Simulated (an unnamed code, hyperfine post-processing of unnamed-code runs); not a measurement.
# LiFePO4: isotropic lines and sites in a paramagnetic 31P spectrum

Calculated values: DFT, PBEsol+U, plane-wave PAW, default files (PAW set soft_2), collinear spin, scalar-relativistic (unnamed code), contact and point-dipole shifts scaled to 330 K with Θ = 0 K (a pure Curie law); spin-only moments, above the ordering temperature.

```cif
data_structure
_symmetry_space_group_name_H-M 'P 1'
_symmetry_Int_Tables_number 1
_cell_length_a 5.7641
_cell_length_b 5.7641
_cell_length_c 8.1246
_cell_angle_alpha 90.000
_cell_angle_beta 90.000
_cell_angle_gamma 90.000
_cell_volume 269.94
loop_
_atom_site_label
_atom_site_type_symbol
_atom_site_fract_x
_atom_site_fract_y
_atom_site_fract_z
_atom_site_occupancy
Fe1 Fe 0.50000 0.76582 0.00000 1
Fe2 Fe 0.50000 0.23418 0.50000 1
Fe3 Fe 0.76582 0.50000 0.25000 1
Fe4 Fe 0.23418 0.50000 0.75000 1
P5 P 0.74702 0.74702 0.62500 1
P6 P 0.25298 0.74702 0.37500 1
P7 P 0.74702 0.25298 0.87500 1
P8 P 0.25298 0.25298 0.12500 1
O9 O 0.52450 0.74558 0.73749 1
O10 O 0.47550 0.74558 0.26251 1
O11 O 0.74558 0.47550 0.98749 1
O12 O 0.25442 0.47550 0.01251 1
O13 O 0.74558 0.52450 0.51251 1
O14 O 0.25442 0.52450 0.48749 1
O15 O 0.52450 0.25442 0.76251 1
O16 O 0.47550 0.25442 0.23749 1
O17 O 0.74727 0.03183 0.98532 1
O18 O 0.25273 0.03183 0.01468 1
O19 O 0.03183 0.74727 0.26468 1
O20 O 0.96817 0.74727 0.73532 1
O21 O 0.03183 0.25273 0.23532 1
O22 O 0.96817 0.25273 0.76468 1
O23 O 0.74727 0.96817 0.51468 1
O24 O 0.25273 0.96817 0.48532 1
Li25 Li 0.00000 0.78180 0.00000 1
Li26 Li 0.00000 0.21820 0.50000 1
Li27 Li 0.78180 0.00000 0.25000 1
Li28 Li 0.21820 0.00000 0.75000 1
```

31P MAS at 11.7 T (201.8 MHz), 20 kHz, 330 K; contact and dipolar shift alone, no orbital or quadrupolar part; lines under 1.5 % of the strongest are left out. NMR lines, with heights relative to the strongest:

```tsv
position (ppm)	intensity
9942.2	4.4
10041.3	38
10140.4	100
10239.5	25
10338.5	10
```

**Question.** Which lines are isotropic ones rather than spinning sidebands, and which P atoms give them?

Sidebands are spaced by 99 ppm (the spinning rate over the resonance of 201.8 MHz). An isotropic line need not be the tallest: it is the area-weighted centre of its own family of sidebands, and the one that stays put when the rate is changed. Isotropic shifts: 10140 ppm for atom 5 and the 3 atoms equivalent to it (6 Fe through links of 129 to 131° (6)), reduced anisotropy 190 ppm.

Cost of the run (unnamed code, SCF and fields at the nuclei, PBEsol+U, spin-polarised, LiFePO4, 28 atoms, k-mesh 4×4×3, cutoff 420 eV): 71 s of wall time on 4 threads of Arm Neoverse V1, shared host.

[Logs are printed without paths, hosts, clocks, repeated set-up lines and the standing remarks that a program may print on its own settings, such as how far it seeks lower states.]

[Hosts, paths, dates, database ids (printed as entryN), source tags and the programs' standing remarks are cut or masked in the printed files.]
